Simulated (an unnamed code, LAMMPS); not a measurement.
**What do other settings change for aqueous K+ and SO4 2-, 5.3 mol of salt per kg of water at 280 K (154 atoms)?**

Density of this cell: 1.62 g/cm³. The cell holds 154 atoms: 58 O, 4 S, 84 H and 8 K. Cell: a = 11.429 Å, b = 11.429 Å, c = 11.429 Å, α = 90.0°, β = 90.0°, γ = 90.0°. 42 H2O, 8 K+, 4 SO4 2- placed at random, at 1.62 g/cm³; overlaps pushed apart, then 10 ps at 420 K with Joung-Cheatham ions (J. Phys. Chem. B 112, 9020 (2008)); MMFF94 bonds, angles, torsions, charges and radii (Halgren, J. Comput. Chem. 17, 490 (1996)) in harmonic and 12-6 forms; SPC/E water (Berendsen, Grigera and Straatsma, J. Phys. Chem. 91, 6269 (1987)); charges of ions scaled by 0.85. Snapshot after 20 ps at 280 K and fixed volume.

Geometry: as in the input.

Reference run: Kohn-Sham DFT, PBE+D4, PAW (set soft_2), plane waves (unnamed code), cutoff 420 eV, Γ point, fixed occupations.

- r.m.s. force component: 0.7775 eV/Å
- pressure: 2.767 GPa
- gap (highest filled to lowest empty level): 4.672 eV
- SCF cycles: 9
- time: 12 s on 8 threads of Intel Xeon Platinum 8375C at 2.90GHz (Ice Lake), shared host

Q: Estimate how much each variant changes the results, and its time and memory.
- k-mesh 2×2×2
- support functions medium
- JTH PAW set (1380 eV)
- support functions low

Each row is set against the plane-wave reference (Kohn-Sham DFT, PBE+D4, PAW (set soft_2), plane waves; r.m.s. force component 0.778 eV/Å). Energies are set beside the reference only for runs with its functional, potentials and electron count. Times are for 8 threads of Intel Xeon Platinum 8375C at 2.90GHz (Ice Lake), shared host. The reference's time includes ELF and grids, which some other runs skip.

| run | Δ force, r.m.s. (meV/Å) | share of r.m.s. force (%) | Δ energy (meV/atom) | Δ pressure (GPa) | Δ gap (eV) | cycles | time | host memory (GiB) |
| --- | --- | --- | --- | --- | --- | --- | --- | --- |
| reference | - | - | - | - | - | 9 | 12 s | 2.1 |
| k-mesh 2×2×2 | 1.12 | 0.143 | -0.350 | -0.0012 | 3.0e-4 | 9 | 70 s | 12 |
| support functions medium | 11.6 | 1.50 | -5.97 | -0.0655 | 3.0e-4 | 13 | 78 s | 3.7 |
| JTH PAW set (1380 eV) | 35.0 | 4.50 | - | 0.0369 | 0.0019 | 13 | 56 s | 12 |
| support functions low | 11.7 | 1.50 | -5.97 | -0.065 | 1.0e-4 | 12 | 74 s | 3.6 |

The change to JTH PAW set (1380 eV) moves the forces by 35 meV/Å r.m.s. (4.5 %). Among numerical settings the force difference runs from 1.1 meV/Å (k-mesh 2×2×2) to 12 meV/Å (support functions low). At 154 atoms the fastest of the runs at a preset level, support functions low, takes roughly 6.2 times the time of plane waves (whose run also made extra analyses, so the like-for-like ratio is larger), in 12 SCF cycles against 9. Differences between support functions and plane waves include what basis error the plane-wave run still has. 

[Hosts, paths, dates, database ids (printed as entryN), source tags and the programs' standing remarks are cut or masked in the printed files.]

[The MMFF94 radii named for the starting cell were scaled by 0.96; in molecules described by MMFF94, hydrogen bound to N, O or S took a small fixed 12-6 site in their place.]
